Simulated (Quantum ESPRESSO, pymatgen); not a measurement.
## Which functional reproduces the cell of YSF?

The experiment: a structure determination of YSF (Acta Crystallographica B (24,1968-38,1982) 29 1567 1973; from the Crystallography Open Database) gives coordinates of symmetry P6_3/mmc and, in the standard setting, a = 4.0620 Å, c = 16.6930 Å; the temperature isn't stated. Of 1 other database entry left by a screen for date, conditions and known doubts (one for each paper, copies merged, outliers from papers on other subjects dropped), 1 agrees within 0.3 % on the edges; its volume differs by -0.7 %. The runs start from another database entry of the same phase, one of these (a = 4.0513 Å, c = 16.6700 Å). The calculations give a static lattice, without the thermal and zero-point expansion that the measured cell holds, so a cell somewhat smaller than measured can be the better one. How near does each level of theory come, and at what cost?

Calculated with Quantum ESPRESSO 7.5; plane-wave DFT, scalar-relativistic, without spin-orbit coupling; levels PBEsol, LDA, vdW-DF-cx and PBEsol-D3(BJ), program as each step says.

## 1. Starting point

The structure is hexagonal, space group P6_3/mmc (No. 194). The conventional cell has a = 4.051 Å, b = 4.051 Å, c = 16.670 Å, α = 90.00°, β = 90.00°, γ = 120.00°. Nearest to Y lie 6 F at 2.34 Å and 2 S at 2.75 Å. Y has 6 S at 2.74 Å nearest. Nearest to S lie 4 Y at 2.74 to 2.75 Å. F has 3 F at 2.34 Å and 3 Y at 2.34 Å nearest. F has 3 Y at 2.34 Å and 3 F at 2.34 Å nearest. Farther neighbours and most contacts between anions are not listed.

## 2. PBEsol, the base run (Quantum ESPRESSO, GBRV 1.5 ultrasoft)

The work starts with PBEsol at the base settings of this series. The cutoff is 544 eV.

pw.in reads:

```
&control
  calculation = 'vc-relax'
  pseudo_dir = './'
  outdir = './tmp'
  disk_io = 'none'
  tstress = .true.
  tprnfor = .true.
  forc_conv_thr = 3.89e-04
  etot_conv_thr = 1.0e-4
  nstep = 60
/
&system
  ibrav = 0
  nat = 12
  ntyp = 3
  ecutwfc = 40
  ecutrho = 240
  occupations = 'smearing'
  smearing = 'fd'
  degauss = 0.00367
/
&electrons
  conv_thr = 6.0e-08
  mixing_beta = 0.4
  electron_maxstep = 120
/
&ions
/
&cell
  press_conv_thr = 0.15
/
ATOMIC_SPECIES
  Y 88.906 y_pbesol_v1.4.uspp.F.UPF
  S 32.060 s_pbesol_v1.4.uspp.F.UPF
  F 18.998 f_pbesol_v1.4.uspp.F.UPF
CELL_PARAMETERS angstrom
  4.05130000 0.00000000 0.00000000
  -2.02565000 3.50852872 0.00000000
  0.00000000 0.00000000 16.67000000
ATOMIC_POSITIONS crystal
  Y 0.33333333 0.66666667 0.25000000
  Y 0.66666667 0.33333333 0.75000000
  Y 0.00000000 0.00000000 0.00000000
  Y 0.00000000 0.00000000 0.50000000
  S 0.33333333 0.66666667 0.08523000
  S 0.66666667 0.33333333 0.58523000
  S 0.33333333 0.66666667 0.41477000
  S 0.66666667 0.33333333 0.91477000
  F 0.33333333 0.66666667 0.75000000
  F 0.66666667 0.33333333 0.25000000
  F 0.00000000 0.00000000 0.25000000
  F 0.00000000 0.00000000 0.75000000
K_POINTS automatic
  8 8 2 0 0 0
```

Launch:

```
> OMP_NUM_THREADS=1 mpirun -n 4 pw.x -nk 4 -in pw.in > pw.x.log
```

The log of the run:

```text
Program PWSCF v.7.5 starts

     This program is part of the open-source Quantum ESPRESSO suite
     for quantum simulation of materials; please cite
         "P. Giannozzi et al., J. Phys.:Condens. Matter 21 395502 (2009);
         "P. Giannozzi et al., J. Phys.:Condens. Matter 29 465901 (2017);
         "P. Giannozzi et al., J. Chem. Phys. 152 154105 (2020);
          URL
     in publications or presentations arising from this work. More details at

     Parallel version (MPI & OpenMP), running on       4 processor cores
     Number of MPI processes:                 4
     Threads/MPI process:                     1

     MPI processes distributed on     1 nodes
     100280 MiB available memory on the printing compute node when the environment starts

     Current dimensions of program PWSCF are:
     Max number of different atomic species (ntypx) = 10
     Max number of k-points (npk) =  40000
     Max angular momentum in pseudopotentials (lmaxx) =  4
     Message from routine setup:
     using ibrav=0 with symmetry is DISCOURAGED, use correct ibrav instead

     K-points division:     npool     =       4
     Subspace diagonalization in iterative solution of the eigenvalue problem:
     a serial algorithm will be used

     G-vector sticks info
     --------------------
     sticks:   dense  smooth     PW     G-vecs:    dense   smooth      PW
     Sum         955     649    199               100301    54715    8715

     Using Slab Decomposition

     bravais-lattice index     =            0
     lattice parameter (alat)  =       7.6558  a.u.
     unit-cell volume          =    1599.0117 (a.u.)^3
     number of atoms/cell      =           12
     number of atomic types    =            3
     number of electrons       =        96.00
     number of Kohn-Sham states=           58
     kinetic-energy cutoff     =      40.0000  Ry
     charge density cutoff     =     240.0000  Ry
     scf convergence threshold =      6.0E-08
     mixing beta               =       0.4000
     number of iterations used =            8  plain     mixing
     energy convergence thresh.=      1.0E-04
     force convergence thresh. =      3.9E-04
     press convergence thresh. =      1.5E-01
     Exchange-correlation= SLA  PW   PSX  PSC
                           (   1   4  10   8   0   0   0)
     nstep                     =           60

     celldm(1)=   7.655847  celldm(2)=   0.000000  celldm(3)=   0.000000
     celldm(4)=   0.000000  celldm(5)=   0.000000  celldm(6)=   0.000000

     crystal axes: (cart. coord. in units of alat)
               a(1) = (   1.000000   0.000000   0.000000 )
               a(2) = (  -0.500000   0.866025   0.000000 )
               a(3) = (   0.000000   0.000000   4.114729 )

     reciprocal axes: (cart. coord. in units 2 pi/alat)
               b(1) = (  1.000000  0.577350 -0.000000 )
               b(2) = (  0.000000  1.154701  0.000000 )
               b(3) = (  0.000000 -0.000000  0.243029 )

     PseudoPot. # 1 for Y  read from file:
     ./y_pbesol_v1.4.uspp.F.UPF
     Pseudo is Ultrasoft + core correction, Zval = 11.0
     Generated by new atomic code, or converted to UPF format
     Using radial grid of  885 points,  6 beta functions with:
                l(1) =   0
                l(2) =   0
                l(3) =   1
                l(4) =   1
                l(5) =   2
                l(6) =   2
     Q(r) pseudized with  8 coefficients,  rinner =    1.200   1.200   1.200
                                                       1.200   1.200

     PseudoPot. # 2 for S  read from file:
     ./s_pbesol_v1.4.uspp.F.UPF
     Pseudo is Ultrasoft + core correction, Zval =  6.0
     Generated by new atomic code, or converted to UPF format
     Using radial grid of  907 points,  6 beta functions with:
                l(1) =   0
                l(2) =   0
                l(3) =   1
                l(4) =   1
[...]
Q(r) pseudized with  8 coefficients,  rinner =    1.300   1.300   1.300
                                                       1.300   1.300

     PseudoPot. # 3 for F  read from file:
     ./f_pbesol_v1.4.uspp.F.UPF
     Pseudo is Ultrasoft, Zval =  7.0
     Generated by new atomic code, or converted to UPF format
     Using radial grid of  799 points,  4 beta functions with:
[...]
Q(r) pseudized with  8 coefficients,  rinner =    0.950   0.950   0.950

     atomic species   valence    mass     pseudopotential
     Y                11.00    88.90600     Y ( 1.00)
     S                 6.00    32.06000     S ( 1.00)
     F                 7.00    18.99800     F ( 1.00)

     24 Sym. Ops., with inversion, found (12 have fractional translation)

   Cartesian axes

     site n.     atom                  positions (alat units)
         1        Y      tau(   1) = (  -0.0000000   0.5773503   1.0286822  )
         2        Y      tau(   2) = (   0.5000000   0.2886751   3.0860465  )
         3        Y      tau(   3) = (   0.0000000   0.0000000   0.0000000  )
         4        Y      tau(   4) = (   0.0000000   0.0000000   2.0573643  )
         5        S      tau(   5) = (  -0.0000000   0.5773503   0.3506983  )
         6        S      tau(   6) = (   0.5000000   0.2886751   2.4080626  )
[...]
Using radial grid of  907 points,  6 beta functions with:
[...]
l(6) =   2
     Q(r) pseudized with  8 coefficients,  rinner =    1.300   1.300   1.300
                                                       1.300   1.300

     PseudoPot. # 3 for F  read from file:
     ./f_pbesol_v1.4.uspp.F.UPF
     Pseudo is Ultrasoft, Zval =  7.0
     Generated by new atomic code, or converted to UPF format
     Using radial grid of  799 points,  4 beta functions with:
                l(1) =   0
                l(2) =   0
                l(3) =   1
                l(4) =   1
     Q(r) pseudized with  8 coefficients,  rinner =    0.950   0.950   0.950

     atomic species   valence    mass     pseudopotential
     Y                11.00    88.90600     Y ( 1.00)
     S                 6.00    32.06000     S ( 1.00)
     F                 7.00    18.99800     F ( 1.00)

     24 Sym. Ops., with inversion, found (12 have fractional translation)

   Cartesian axes

     site n.     atom                  positions (alat units)
         1        Y      tau(   1) = (  -0.0000000   0.5710306   1.0257064  )
         2        Y      tau(   2) = (   0.4945270   0.2855153   3.0771193  )
         3        Y      tau(   3) = (   0.0000000   0.0000000  -0.0000000  )
         4        Y      tau(   4) = (   0.0000000   0.0000000   2.0514128  )
         5        S      tau(   5) = (  -0.0000000   0.5710306   0.3524284  )
         6        S      tau(   6) = (   0.4945270   0.2855153   2.4038412  )
         7        S      tau(   7) = (  -0.0000000   0.5710306   1.6989845  )
         8        S      tau(   8) = (   0.4945270   0.2855153   3.7503973  )
         9        F      tau(   9) = (  -0.0000000   0.5710306   3.0771193  )
        10        F      tau(  10) = (   0.4945270   0.2855153   1.0257064  )
        11        F      tau(  11) = (  -0.0000000  -0.0000000   1.0257064  )
        12        F      tau(  12) = (   0.0000000   0.0000000   3.0771193  )

     number of k points=    20  Fermi-Dirac smearing, width (Ry)=  0.0037
     [... k-point list left out ...]

     Dense  grid:    98069 G-vectors     FFT dimensions: (  40,  40, 160)

     Smooth grid:    53311 G-vectors     FFT dimensions: (  32,  32, 128)

     Estimated max dynamical RAM per process >     202.79 MB

     Estimated total dynamical RAM >     739.33 MB

     Initial potential from superposition of free atoms

     starting charge      95.9834, renormalised to      96.0000
     Starting wfcs are   84 randomized atomic wfcs

[...]
per-process dynamical memory:   125.4 Mb

     Self-consistent Calculation

[...]
c_bands:  1 eigenvalues not converged
     c_bands:  2 eigenvalues not converged
     c_bands:  3 eigenvalues not converged
     c_bands:  2 eigenvalues not converged
     c_bands:  2 eigenvalues not converged
[...]
total energy              =    -662.74072269 Ry
[...]
iteration #  9     ecut=    40.00 Ry     beta= 0.40
     Davidson diagonalization with overlap
     ethr =  3.60E-09,  avg # of iterations =  4.0

     total cpu time spent up to now is      398.9 secs

     total energy              =    -662.74072359 Ry
     estimated scf accuracy    <       0.00000154 Ry

     iteration # 10     ecut=    40.00 Ry     beta= 0.40
     Davidson diagonalization with overlap
     ethr =  1.60E-09,  avg # of iterations =  3.9

     total cpu time spent up to now is      402.8 secs

     total energy              =    -662.74072399 Ry
     estimated scf accuracy    <       0.00000004 Ry

     iteration # 11     ecut=    40.00 Ry     beta= 0.40
     Davidson diagonalization with overlap
     ethr =  4.30E-11,  avg # of iterations =  5.3

     total cpu time spent up to now is      408.9 secs

     total energy              =    -662.74072402 Ry
     estimated scf accuracy    <       0.00000001 Ry

     iteration # 12     ecut=    40.00 Ry     beta= 0.40
     Davidson diagonalization with overlap
     ethr =  1.33E-11,  avg # of iterations =  3.0

     total cpu time spent up to now is      412.9 secs

     total energy              =    -662.74072402 Ry
     estimated scf accuracy    <          9.3E-10 Ry

     iteration # 13     ecut=    40.00 Ry     beta= 0.40
     Davidson diagonalization with overlap
     ethr =  9.64E-13,  avg # of iterations =  4.5

     total cpu time spent up to now is      417.6 secs

     End of self-consistent calculation
     [... eigenvalues left out ...]
     the Fermi energy is     8.0616 ev

!    total energy              =    -662.74072402 Ry
     estimated scf accuracy    <          3.2E-10 Ry
     smearing contrib. (-TS)   =      -0.00000000 Ry
     internal energy E=F+TS    =    -662.74072402 Ry

     The total energy is F=E-TS. E is the sum of the following terms:
     one-electron contribution =    -258.96502055 Ry
     hartree contribution      =     172.63050351 Ry
     xc contribution           =    -179.69837682 Ry
     ewald contribution        =    -396.70783015 Ry

     convergence has been achieved in  13 iterations

     Forces acting on atoms (cartesian axes, Ry/au):

[...]
atom    8 type  2   force =     0.00000000    0.00000000    0.00005116
     atom    9 type  3   force =     0.00000000    0.00000000    0.00000000
     atom   10 type  3   force =    -0.00000000   -0.00000000   -0.00000000
     atom   11 type  3   force =    -0.00000000   -0.00000000    0.00000000
     atom   12 type  3   force =     0.00000000   -0.00000000   -0.00000000

     Total force =     0.000102     Total SCF correction =     0.000011
     SCF correction compared to forces is large: reduce conv_thr to get better values

     Computing stress (Cartesian axis) and pressure

          total   stress  (Ry/bohr**3)                   (kbar)     P=       -0.39
  -0.00000309   0.00000000  -0.00000000           -0.45        0.00       -0.00
   0.00000000  -0.00000309  -0.00000000            0.00       -0.45       -0.00
   0.00000000   0.00000000  -0.00000173            0.00        0.00       -0.25

     Message from routine punch:
     Nothing written, as per user request (disk_io='none')

     [... timings left out ...]
=------------------------------------------------------------------------------=
   JOB DONE.
=------------------------------------------------------------------------------=
```

It took 7 min on 4 MPI ranks of Arm Neoverse V1, shared host; peak memory 0.94 GiB.

Relaxation path:

| step | energy less that of the first step (eV) | largest force (eV/Å) | volume (Å³) |
| --- | --- | --- | --- |
| 1 | 0.0000 | 0.0091 | 236.95 |
| 2 | -0.0323 | 0.0547 | 234.22 |
| 3 | -0.0461 | 0.0865 | 230.96 |
| 4 | -0.0467 | 0.0657 | 231.02 |
| 5 | -0.0472 | 0.0450 | 231.03 |
| 6 | -0.0477 | 0.0146 | 231.05 |
| 7 | -0.0478 | 0.0055 | 231.08 |
| 8 | -0.0478 | 0.0051 | 231.09 |
| 9 | -0.0478 | 0.0016 | 231.12 |
| 10 | -0.0422 | 0.0013 | 231.12 |

| conventional cell, symmetrised | before | after | change |
| --- | --- | --- | --- |
| a (Å) | 4.051 | 4.007 | -1.1 % |
| b (Å) | 4.051 | 4.007 | -1.1 % |
| c (Å) | 16.670 | 16.622 | -0.3 % |
| volume (Å³/atom) | 19.75 | 19.26 | -2.5 % |

The atoms that moved most (Å, as changes of fractional coordinates times the final cell):

| atom | dx | dy | dz | length |
| --- | --- | --- | --- | --- |
| S7 | 0.000 | 0.000 | -0.011 | 0.011 |
| S5 | 0.000 | 0.000 | 0.011 | 0.011 |
| S8 | 0.000 | 0.000 | -0.011 | 0.011 |
| S6 | 0.000 | 0.000 | 0.011 | 0.011 |

Final coordinates:

```
Y S F
1.0
     4.00695    0.00000    0.00000
    -2.00348    3.47012    0.00000
     0.00000    0.00000   16.62178
Y S F
4 4 4
Direct
  0.33333 0.66667 0.25000
  0.66667 0.33333 0.75000
  0.00000 0.00000 0.00000
  0.00000 0.00000 0.50000
  0.33333 0.66667 0.08590
  0.66667 0.33333 0.58590
  0.33333 0.66667 0.41410
  0.66667 0.33333 0.91410
  0.33333 0.66667 0.75000
  0.66667 0.33333 0.25000
  0.00000 0.00000 0.25000
  0.00000 0.00000 0.75000
```

Quantum ESPRESSO ends a cell relaxation with one calculation on a basis chosen anew, whose energy isn't comparable with those of the walk. The program keeps the symmetry of the start, so no distortion to lower symmetry was tested.

Conventional cell: a = 4.0069 Å (-1.36 %), c = 16.6218 Å (-0.43 %); volume 19.260 Å³ an atom.

PBEsol: volume error -3.1 %.

## 3. LDA

LDA binds too strongly as a rule, so it should give a small cell.

Edit pw.in of step 2 so:

```diff
@@ -32,5 +32,5 @@
 ATOMIC_SPECIES
-  Y 88.906 y_pbesol_v1.4.uspp.F.UPF
-  S 32.060 s_pbesol_v1.4.uspp.F.UPF
-  F 18.998 f_pbesol_v1.4.uspp.F.UPF
+  Y 88.906 y_lda_v1.4.uspp.F.UPF
+  S 32.060 s_lda_v1.4.uspp.F.UPF
+  F 18.998 f_lda_v1.4.uspp.F.UPF
 CELL_PARAMETERS angstrom
```

The log of the run:

```text
[banner, memory and clock lines left out]
Program PWSCF v.7.5 starts

          URL

     Message from routine setup:
     using ibrav=0 with symmetry is DISCOURAGED, use correct ibrav instead

     G-vector sticks info

     bravais-lattice index     =            0
     lattice parameter (alat)  =       7.6558  a.u.
     unit-cell volume          =    1599.0117 (a.u.)^3
     number of atoms/cell      =           12
[...]
SCF correction compared to forces is large: reduce conv_thr to get better values

     Computing stress (Cartesian axis) and pressure

          total   stress  (Ry/bohr**3)                   (kbar)     P=       -0.71
[...]
0.00000000  -0.00000504   0.00000000            0.00       -0.74        0.00
   0.00000000   0.00000000  -0.00000437            0.00        0.00       -0.64

     Message from routine punch:
     Nothing written, as per user request (disk_io='none')

     [... timings left out ...]
[key lines of the parts left out:]
!    total energy              =    -663.91679644 Ry
the Fermi energy is     8.2880 ev
convergence has been achieved in  13 iterations
```

The job ended after 7.6 min (4 MPI ranks; peak memory 0.98 GiB; 30 min of CPU time).

Conventional cell: a = 3.9640 Å (-2.41 %), c = 16.5007 Å (-1.15 %); volume 18.712 Å³ an atom.

LDA: volume error -5.9 %, against -3.1 % for PBEsol; the edges move by 1.07 % at most.

## 4. vdW-DF-cx

vdW-DF-cx is a nonlocal functional that holds dispersion in the density itself; it runs on the PBE potentials.

Edit pw.in of step 3 so:

```diff
@@ -20,2 +20,3 @@
   degauss = 0.00367
+  input_dft = 'vdw-df-cx'
 /
@@ -32,5 +33,5 @@
 ATOMIC_SPECIES
-  Y 88.906 y_lda_v1.4.uspp.F.UPF
-  S 32.060 s_lda_v1.4.uspp.F.UPF
-  F 18.998 f_lda_v1.4.uspp.F.UPF
+  Y 88.906 y_pbe_v1.4.uspp.F.UPF
+  S 32.060 s_pbe_v1.4.uspp.F.UPF
+  F 18.998 f_pbe_v1.4.uspp.F.UPF
 CELL_PARAMETERS angstrom
```

The log of the run:

```text
[banner, memory and clock lines left out]
Program PWSCF v.7.5 starts

          URL

     IMPORTANT: XC functional enforced from input :
     Exchange-correlation= VDW-DF-CX
                           (   1   4  27   0   1   0   0)
     Any further DFT definition will be discarded
     Please, verify this is what you really want

     Message from routine setup:
     using ibrav=0 with symmetry is DISCOURAGED, use correct ibrav instead

[...]
0.00000000   0.00000000  -0.00000136            0.00        0.00       -0.20

     Message from routine punch:
     Nothing written, as per user request (disk_io='none')

     [... timings left out ...]
Note: The following floating-point exceptions are signalling: IEEE_UNDERFLOW_FLAG
Note: The following floating-point exceptions are signalling: IEEE_UNDERFLOW_FLAG
Note: The following floating-point exceptions are signalling: IEEE_UNDERFLOW_FLAG
Note: The following floating-point exceptions are signalling: IEEE_UNDERFLOW_FLAG
[key lines of the parts left out:]
!    total energy              =    -663.38793133 Ry
the Fermi energy is     8.0208 ev
convergence has been achieved in  14 iterations
```

Elapsed: 8.6 min, on 4 MPI ranks; peak memory 1.4 GiB; 35 min of CPU time.

Conventional cell: a = 4.0206 Å (-1.02 %), c = 16.6376 Å (-0.33 %); volume 19.410 Å³ an atom.

vdW-DF-cx: volume error -2.4 %, against -3.1 % for PBEsol; the edges move by 0.34 % at most.

(Part 1 of 2 ends here.)

[Logs are printed without paths, hosts, clocks, repeated set-up lines and the standing remarks that a program may print on its own settings, such as how far it seeks lower states.]

[Hosts, paths, dates, database ids (printed as entryN), source tags and the programs' standing remarks are cut or masked in the printed files.]

[Quantum ESPRESSO's closing line is left out.]
